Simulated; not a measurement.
# Charge state −1 of V_O-V_In in In2O3 (R-3c), part 2 of 2

One charge state (−1) of a complex in In2O3 (R-3c), run in a cell of 80 host atoms with 1 O and 1 In taken out.

Plane-wave PAW DFT, r2SCAN; relaxation and single points of a defect supercell at fixed charge in a uniform background.

So far: The starting structure; Geometry, r2SCAN.

### Step 2. Geometry, r2SCAN (continued)

Level of this step: plane-wave PAW DFT, r2SCAN; relaxation of all atoms of a defect supercell at fixed charge in a uniform background; PAW set soft_1.

Relaxation path:

```
step  energy less that of the first step (eV)  largest force component (eV/Å)
   1                                   0.0000                          2.5004
   2                                  -2.2974                          0.9199
   3                                  -2.7322                          0.1868
   4                                  -2.7581                          0.1076
   5                                  -2.7627                          0.0314
   6                                  -2.7633                          0.0245
   7                                  -2.7637                          0.0210
   8                                  -2.7645                          0.0229
   9                                  -2.7656                          0.0875
  10                                  -2.5046                          0.9268
  11                                  -2.7681                          0.0187
```

Relaxation step 10 was tried and not accepted.

The atoms that moved most (Å, from the sites as typed, ahead of the random displacement, the mean shift of all atoms taken out):

```
atom      dx      dy      dz  length
In53  -0.007   0.001   0.234   0.234
 O77   0.129  -0.005  -0.153   0.200
 O54   0.079   0.172   0.033   0.192
 O18  -0.069  -0.112  -0.094   0.161
In72  -0.046   0.117   0.086   0.153
In12  -0.042  -0.103   0.098   0.149
 O55   0.117  -0.063   0.065   0.148
In11   0.029  -0.074  -0.101   0.128
```

The largest force component ends at 0.0187 eV/Å, within the tolerance of 0.02 eV/Å. The energy fell by 2.77 eV, counted from the randomly displaced start.

The atoms nearest to the centre after the run:

```
atom  distance (Å)
 O18         2.536
 O50         2.562
In11         2.655
 O55         2.759
 O54         2.796
In72         2.912
  O6         3.042
In12         3.208
 O58         3.255
```

### Step 3. Levels and charges at this geometry

The relaxed structure is kept and the sampling changed to a 2×2×2 shifted mesh. This run also reports how far each state near the gap is spread, and the spin density at the nuclei.

The sampling is now a 2×2×2 shifted mesh.

Contents of qm1_M2.point/input.yaml:

```yaml
crystal:
  checkpoint: "../qm1_M2.relax.run"
  host: checkpoint
total_charge: -1
basis:
  ecutwfc: 500
  xc_grid: 2
hamiltonian:
  xc: r2scan
  pseudopotentials: { kind: paw, paw: { folder: soft_1 } }
kpoints:
  mp_grid: { grid: [2, 2, 2], shift: [0.5, 0.5, 0.5] }
magnetization:
  spin_polarized: true
  initial_magnetization: 2
  spin_locking: { lock_magnetization: hard }
scf:
  occupations: { method: fermi_dirac, width: 0.01 }
  max_iter: 100
output:
  forces: true
  eigenvalues: true
  charged_corrections:
    epsilon: [5.22, 5.22, 4.98]
    static_epsilon: [12.14, 12.14, 15.15]
    defect_position: [0.600914, 0.276766, 0.702619]
  eigenstates: { localisation: true }
  populations: true
  efg: {}
  band_densities: [{ bands: [v1, v1] }, { bands: [c1, c1] }]
  write_density: true
  write_potential: true
  volumetric_format: npy
  elf: true
checkpoint:
  read: "../qm1_M2.relax.run"
  write: "../qm1_M2.point.run"
  compress: false
  write_wavefunctions: false
  write_every: 100000
```

The run is started by

```sh
> dft run input.yaml --threads 9 --pin off --max-ram 37683MiB --backend cuda --events-out ev --progress --plain --runs-dir out
```

Numbers of over 12 decimals in the logs are rounded to 6 here.

The program printed:

```text
[...]
crystal.checkpoint: the structure is that of <dir>, a `relax` run, at its step 11: its result, under r2scan at a charge of -1 e; 78 atoms read, 0 with a starting moment; crystal.structure_sha256 for this input is
In: output.efg is read without spin–orbit coupling, which moves field gradients at and beside such atoms by some per cent and up to a factor of two; PAW files take it under magnetization.noncollinear and magnetization.spin_orbit
[...]
GPU FFT provider: cuFFT
GPU libraries: cuBLAS 13.8.2, cuFFT 12.4.0, cuSOLVER 12.3.4
Crystal: 78 atoms, lattice volume = 1020.616 Å³
Basis set: ecut = 500 eV, 25859 PW (Γ), exchange–correlation on 180×180×180 points (8 copies of the dense FFT grid, shifted against one another)
Bands: 422, of which v1, the nominal top of the filled ones, is band 343 counted from 1 (342 counted from 0)
Symmetry: 1 space group operations
[...]
k-points: 4 of 8 (time reversal used)
[...]
Stability of the state it starts from, as read at its close in the collinear treatment: not read, because the mixer in use, unlike msr1, does not test its closes by its own steps (another_mixer); its run was given moments
Starting moments: Σ|m| = 2 μB on 78 of 78 sites; this step starts from the density that it was given
[...]
GPU buffer pool allocated for 729000 grid points (all kernels)
[...]
SCF iter  16: F=-200695.833018 eV  HF=-200695.833018 eV  |F-HF|=7.28e-10  |Δ(HF+E_count)|=   1.83e-8  Δρ=9.26e-7 (↑6.76e-7 ↓9.26e-7)  dr2=2.21e-8  dr2_τ=2.12e-10  dr2_m=7.59e-10  M=2.000 μB ∫|m|=2.139 μB  ethr=8.39e-12  ⟨swp⟩=9.9  Hψ=22926  notcnv=0
SCF 1 converged in 16 iterations: F = -200695.833018 eV  dr2 = 2.21e-8
[...]
this state was not tested for a lower state beside it, because the mixer in use, unlike msr1, does not test its closes by its own steps (another_mixer; see scf.mixing.algorithm and scf.lower_state_search)
SCF converged after 16 iterations
Magnetization: 2.0000 μB (344.0000 up, 342.0000 down)
Absolute magnetization: 2.1398 μB (∫|ρ↑−ρ↓|, with the PAW one-centre terms)
[...]
Per-site moments (μB) at R_I (Å): [(0.00181166, 0.871486), (0.00131788, 0.845636), (0.00244037, 0.876201), [... 75 left out ...]
Free energy (F): -200695.833018 eV
[...]
Internal energy: -200695.832574 eV  (E = F + TS)
E sigma→0 (E₀):  -200695.832796 eV
Entropy (-TS):   -0.000444 eV (-0.006 meV/atom)
Fermi energy:    9.722659 (↑ 11.162772, ↓ 8.556057) eV
[...]
--- Forces (eV/Å), atoms counted from 1 ---
  atom   1  In     0.00863243     0.05528384    -0.01412299
  atom   2  In    -0.02149778    -0.03734186     0.10102954
  [... 3 atoms left out ...]
  atom   6  O      0.00202168    -0.20593452    -0.03417158
  [... 4 atoms left out ...]
  atom  11  In     0.05876093     0.20510592     0.26084003
  atom  12  In     0.06363281     0.31539282    -0.21148688
  [... 5 atoms left out ...]
  atom  18  O      0.06404558    -0.02074057    -0.09313055
  [... 31 atoms left out ...]
  atom  50  O      0.07003002     0.01583138    -0.06571105
  [... 3 atoms left out ...]
  atom  54  O      0.03541754     0.00541535    -0.01934220
  atom  55  O      0.05295896    -0.01551957     0.03324808
  [... 1 atom left out ...]
  atom  57  O      0.15727802     0.09856924     0.20590548
  atom  58  O      0.12816719    -0.10195423     0.14561529
  [... 13 atoms left out ...]
  atom  72  In     0.17100073    -0.53088134    -0.32761336
  [... 6 atoms left out ...]
  max |Σ_I F_I| component: 8.60e-4 eV/Å
--- PAW observables at the nuclei: V_zz in 10²¹ V/m², potentials from the cell's mean, atoms counted from 1 ---
  [... 10 lines on atoms farther from the defect left out ...]
  atom   6  O  V_zz =    -4.168234   η = 0.3941   by run symmetry: allowed
            electrostatic potential = -626.761912 V   contact ρ = 2157.050243 e/Å³   contact ρ_s (e/Å³): all electrons +0.524228, valence +0.523025
  [... 8 lines on atoms farther from the defect left out ...]
  atom  11  In V_zz =   +12.069160   η = 0.5705   by run symmetry: allowed
[...]
atom  12  In V_zz =   +10.379863   η = 0.2925   by run symmetry: allowed
[...]
atom  18  O  V_zz =    -7.992735   η = 0.6943   by run symmetry: allowed
[...]
atom  50  O  V_zz =    -6.688302   η = 0.5858   by run symmetry: allowed
[...]
atom  54  O  V_zz =   +12.902670   η = 0.4604   by run symmetry: allowed
[...]
atom  55  O  V_zz =    +3.313064   η = 0.4663   by run symmetry: allowed
[...]
atom  57  O  V_zz =    -3.831469   η = 0.5431   by run symmetry: allowed
[...]
atom  58  O  V_zz =    -4.659685   η = 0.8454   by run symmetry: allowed
[...]
atom  72  In V_zz =   +12.353781   η = 0.4099   by run symmetry: allowed
[...]
F Makov-Payne    = n/a  (the rows are of the electrons' constant alone; dft place-levels tells what screens the charge)
[...]
--- Band table (eV; the first three rows and the last of 8) ---
[...]
[... further k-points left out ...]
--- Löwdin populations: 78 sites ---
  site symbol       q [e]    m [muB]
     0     In     11.7620     0.0092
     1     In     11.7590     0.0076
  [... 3 atoms left out ...]
     5      O      6.7814     0.0170
  [... 4 atoms left out ...]
    10     In     11.7849     0.0541
    11     In     11.8044     0.0633
  [... 5 atoms left out ...]
    17      O      6.7912     0.0192
  [... 31 atoms left out ...]
    49      O      6.7961     0.0240
  [... 3 atoms left out ...]
    53      O      6.5546     0.6347
    54      O      6.7456     0.1822
  [... 1 atom left out ...]
    56      O      6.7830     0.0228
    57      O      6.7868     0.0191
  [... 13 atoms left out ...]
    71     In     11.8567     0.1681
  [... 6 atoms left out ...]
  spilling = 0.003759 (of n_electrons = 686.000000)
--- Band densities, each state counted as filled ---
  window                                       electrons  max residual (eV)  cut levels
  bands: [v1, v1]                    1.000000 + 1.000000             1.2e-4           0
  bands: [c1, c1]                    1.000000 + 1.000000             2.9e-4           0
```

Run time: 29 s. Hardware: 1 × NVIDIA H100 80GB HBM3 with 9 threads of AMD EPYC 7R13 (Zen 3), shared host; peak memory 3.3 GiB; 2.5 min of CPU time.

Reading the cycles: dr2 is the Hartree energy of the density residual (eV), the measure of convergence; HF is the Harris–Foulkes estimate of the energy, which meets the free energy F at convergence.

Under r2SCAN at a 2×2×2 shifted mesh the largest force component on this structure is 0.53 eV/Å, so it isn't at rest in these settings.

States next to the filling edge at the first k-point, on the run's own zero (eigenstates.tsv). The participation number counts the atoms that a state is spread over, of 78; bands count from 0.

```
spin  band  energy (eV)  occupation  participation  largest share on  share
down   336        8.101        1.00           17.8               O18   0.13
down   337        8.135        1.00           19.9               O77   0.13
down   338        8.173        1.00           12.7               O55   0.22
down   339        8.252        1.00            7.2               O18   0.27
down   340        8.267        1.00            5.8               O77   0.37
down   341        8.412        1.00            5.9               O55   0.34
down   342        8.700        0.00            3.7               O54   0.44
down   343       10.220        0.00           70.1              In72   0.04
down   344       11.885        0.00           38.2              In72   0.10
down   345       12.592        0.00           26.6              In72   0.15
down   346       13.096        0.00           31.7              In72   0.09
  up   338        8.078        1.00           19.4               O50   0.14
  up   339        8.103        1.00           16.9               O77   0.16
  up   340        8.141        1.00           13.0               O50   0.19
  up   341        8.218        1.00            5.4               O77   0.39
  up   342        8.236        1.00            7.2               O18   0.32
  up   343       10.078        1.00           56.6              In72   0.07
  up   344       11.564        0.00           19.5              In72   0.18
  up   345       12.338        0.00           50.9              In72   0.08
  up   346       12.977        0.00           27.8              In72   0.09
  up   347       13.367        0.00           55.4              In24   0.05
  up   348       13.435        0.00           56.5               In3   0.06
```

Under r2SCAN at the first k-point of a 2×2×2 shifted mesh, the highest filled state is spin up, spread over 57 of 78 atoms, and the lowest empty one, 1.38 eV below it, is spin down, spread over 4 of 78 atoms.

Löwdin populations of the atoms near the centre, and their excess over far atoms of the same element, which can also hold differences between inequivalent host sites (the log counts sites from 0):

```
atom  distance from the centre (Å)  electrons  excess
 O18                          2.54      6.791   0.001
 O50                          2.56      6.796   0.006
In11                          2.66     11.785   0.025
 O55                          2.76      6.746  -0.045
 O54                          2.80      6.555  -0.236
In72                          2.91     11.857   0.097
  O6                          3.04      6.781  -0.009
In12                          3.21     11.804   0.044
```

The largest moments in the atoms' spheres: O54 0.55, O55 0.16, O5 0.12, O64 0.04, O38 0.03, O77 0.03 μB.

Isotropic hyperfine couplings from the contact spin densities (Fermi contact term with core polarisation, no dipolar part), the largest:

```
atom  isotope  distance from the centre (Å)  contact spin density (e/Å³)  A (MHz)
In72    115In                          2.91                         12.3    896.6
In12    115In                          3.21                         5.55    404.8
In11    115In                          2.66                         3.82    278.6
In31    115In                          5.86                         2.65    193.2
In71    115In                          5.13                         2.02    147.4
In51    115In                          3.85                         1.74    127.4
In33    115In                          4.54                         1.74    127.2
In34    115In                          5.74                         1.65    120.7
 In3    115In                          5.05                         1.46    106.6
In24    115In                          5.63                         1.42    103.6
```

Spin density in the ac plane at fractional y = 0.277, through the centre, with atoms of In and O within 0.45 Å of it.

Ten even steps from '0' (0.00 e/Å³) to '9' (0.29 e/Å³), each cell a mean:
```
000000000000000000001000000000000
000000000000000000000000000000000
000000000000000000000000000000000
000000000000000000000000000000000
000000000000000000000000000000000
000000000000000000000000000000000
000000000000000000000000000000000
000000000000000000000000000000000
000000000000000000000000000000000
000000000000000000000000000000000
000000000000000000000000001310000
000000000000000000001000001221100
000111000000000000001100000007930
000000000000000000000000000002641
000000000000000000000000000000010
000000000000000000000000000000000
000000000000000000000000000000000
000000000000000000000000000000000
000000000000000000000000000000000
000000000000000000000000000000000
000000000000000000000000000000000
000000000000000000000000000000000
000000000000000000000000000000000
000000000000000000000000000000000
```
Columns run along a (11.6 Å), rows up along c (11.6 Å). Atoms in or near the plane, at fractional coordinates: In at (0.32, 0.33), O at (0.38, 0.02), O at (0.13, 0.48), In at (0.32, 0.83), O at (0.12, 0.98), In at (0.81, 0.33), O at (0.87, 0.02), O at (0.62, 0.47), In at (0.82, 0.82), O at (0.89, 0.51), O at (0.62, 0.97).

ELF in the ac plane at fractional y = 0.277, through the centre, with atoms of In and O within 0.45 Å of it. It is the smooth field of the valence electrons, not physical close to the nuclei.

Values, 13 rows by 16 columns, each cell a mean:
```
0.20 0.65 0.69 0.44 0.17 0.51 0.75 0.37 0.21 0.67 0.66 0.49 0.16 0.50 0.70 0.28
0.09 0.16 0.45 0.29 0.14 0.10 0.23 0.21 0.07 0.24 0.59 0.41 0.16 0.11 0.18 0.09
0.48 0.42 0.10 0.06 0.16 0.10 0.18 0.12 0.05 0.03 0.05 0.08 0.14 0.12 0.16 0.14
0.24 0.34 0.18 0.05 0.04 0.10 0.13 0.11 0.05 0.03 0.01 0.01 0.03 0.09 0.12 0.10
0.06 0.11 0.17 0.13 0.15 0.11 0.04 0.04 0.04 0.05 0.02 0.01 0.07 0.06 0.04 0.04
0.38 0.57 0.31 0.12 0.48 0.70 0.37 0.08 0.40 0.64 0.36 0.05 0.39 0.65 0.38 0.07
0.34 0.71 0.66 0.35 0.27 0.72 0.76 0.24 0.40 0.71 0.70 0.31 0.22 0.76 0.79 0.34
0.09 0.42 0.72 0.49 0.16 0.21 0.41 0.21 0.10 0.53 0.74 0.44 0.16 0.22 0.48 0.32
0.27 0.16 0.15 0.17 0.16 0.07 0.15 0.11 0.22 0.13 0.22 0.21 0.15 0.06 0.15 0.11
0.44 0.48 0.17 0.03 0.07 0.14 0.16 0.13 0.42 0.42 0.12 0.03 0.08 0.15 0.15 0.12
0.10 0.17 0.16 0.08 0.04 0.04 0.08 0.08 0.11 0.18 0.16 0.08 0.04 0.04 0.07 0.07
0.20 0.24 0.17 0.13 0.32 0.37 0.11 0.04 0.13 0.19 0.16 0.14 0.38 0.40 0.12 0.04
0.51 0.74 0.58 0.16 0.47 0.79 0.63 0.15 0.44 0.74 0.55 0.15 0.50 0.80 0.63 0.14
```
Columns run along a (11.6 Å), rows up along c (11.6 Å). Atoms in or near the plane, at fractional coordinates: In at (0.32, 0.33), O at (0.38, 0.02), O at (0.13, 0.48), In at (0.32, 0.83), O at (0.12, 0.98), In at (0.81, 0.33), O at (0.87, 0.02), O at (0.62, 0.47), In at (0.82, 0.82), O at (0.89, 0.51), O at (0.62, 0.97).

Valence density in the ac plane at fractional y = 0.277, through the centre, with atoms of In and O within 0.45 Å of it. It is the smooth field of the valence electrons, not physical close to the nuclei.

Ten steps, logarithmic in the rise over the least value, from '0' (0.0 e/Å³) to '9' (7.2 e/Å³), each cell a mean:
```
246998632346775323589974223577542
123677644544554322357875444444432
111234445887532211123554467864321
221111225899852100001122358997422
333210012589863100000000136898532
344421001246653200000000012466432
234432100012232110000000000123322
123444211000111100000000000001111
112344422111100000000000000000011
123333333333211111221000012221111
245553223456532123454210023554311
247986422367764224688742123687632
236898632346764323589974223578753
223578644554444222357875455445543
111234445787532211123554478864332
221111224799863222111122368996322
333210012478874223321001136887422
344321000135553233443100012455422
234432100011222223444321000122221
123444210000111112244432100001111
112344321111001111134443211110001
223333332333211111223333233331111
346653222456532123454322235664311
357986322368864223688742235787532
```
Columns run along a (11.6 Å), rows up along c (11.6 Å). Atoms in or near the plane, at fractional coordinates: In at (0.32, 0.33), O at (0.38, 0.02), O at (0.13, 0.48), In at (0.32, 0.83), O at (0.12, 0.98), In at (0.81, 0.33), O at (0.87, 0.02), O at (0.62, 0.47), In at (0.82, 0.82), O at (0.89, 0.51), O at (0.62, 0.97).

From the caveats of place-levels on the r2SCAN run of this state at a 2×2×2 shifted mesh, each cut to its opening words:

- charge −1 (2 μB): it parts from the run at its places by a charge that spreads by about 1.9 Å along one vector (1.6 Å or more is wide), by its potential at epsilon [5.22, 5.22, [...]
- charge −1 (2 μB): the host's ions (past the first shell or, of a walk that freed a part, those that it held) aren't shown at rest: they stand up to 0.232 Å off their sites, 0.36 [...]
- charge −1 (2 μB): its displacements don't fall off away from the defect: farther atoms stand 0.043 Å off the host's places
- charge −1 (2 μB): its moments are held at its close (magnetization.spin_locking), by a field of 1.144 eV a Bohr magneton, and its energy and levels are of the state that this [...]
- charge −1 (2 μB): flagged: stability check not made

### Step 4. Results

| Quantity | Value |
| --- | --- |
| charge | −1 |
| total moment | 2.00 μB, locked in the input |
| energy over the lowest state of this charge, uncorrected | 2.12 eV |
| energy gained in the first finished relaxation of this state as set up | 2.77 eV, from the randomly displaced start |
| largest displacement from the ideal sites | 0.23 Å |
| atoms nearest to the centre | O 2.54, O 2.56, In 2.66, O 2.76, O 2.80, In 2.91 Å |
| highest filled state at the first k-point | spin up, spread over 57 of 78 atoms |
| lowest empty state at the first k-point | 1.38 eV below it, spin down, spread over 4 of 78 atoms |
| largest moment in an atom's sphere | 0.55 μB on O54 |

What this shows: At charge −1 the cell relaxes by 2.77 eV from its start (a figure that depends in part on that start) in its first finished relaxation; after the last one (r2SCAN) atoms stand up to 0.23 Å from the ideal sites; at the first k-point the highest filled state is spread over 57 of 78 atoms and the lowest empty one lies 1.38 eV below it. place-levels (r2SCAN) holds charge −1 at 0 μB (lowest) and 2 μB (2.13 eV over the lowest), and puts (0/−1) at 0.69 eV and (−1/−2) at 1.85 eV (with band filling) above the valence top, with a gap of 1.80 eV. Another run of this charge, with another spin or start, lies 2.12 eV lower under r2SCAN at a 2×2×2 shifted mesh, so this is not the ground state. The energy fell by 2.768 eV from the randomly displaced start; against the sites as typed, In53 ends farthest off, by 0.23 Å, once the mean shift is taken out. Keep in mind: r2SCAN makes the gap too small and tends to spread out bound carriers; spin–orbit coupling, which can matter with heavy atoms, is left out; force components of up to 0.53 eV/Å remain in a run at the final settings.

[Logs are printed without paths, hosts, clocks, repeated set-up lines and the standing remarks that a program may print on its own settings, such as how far it seeks lower states.]

[Hosts, paths, dates, database ids (printed as entryN), source tags and the programs' standing remarks are cut or masked in the printed files.]

[A defect's name tells the site on which it was built; relaxed atoms can leave that site.]

[For some hosts the program warned that the k-mesh of the response run may be too coarse for force constants and the static dielectric constant; such warnings are not shown here.]
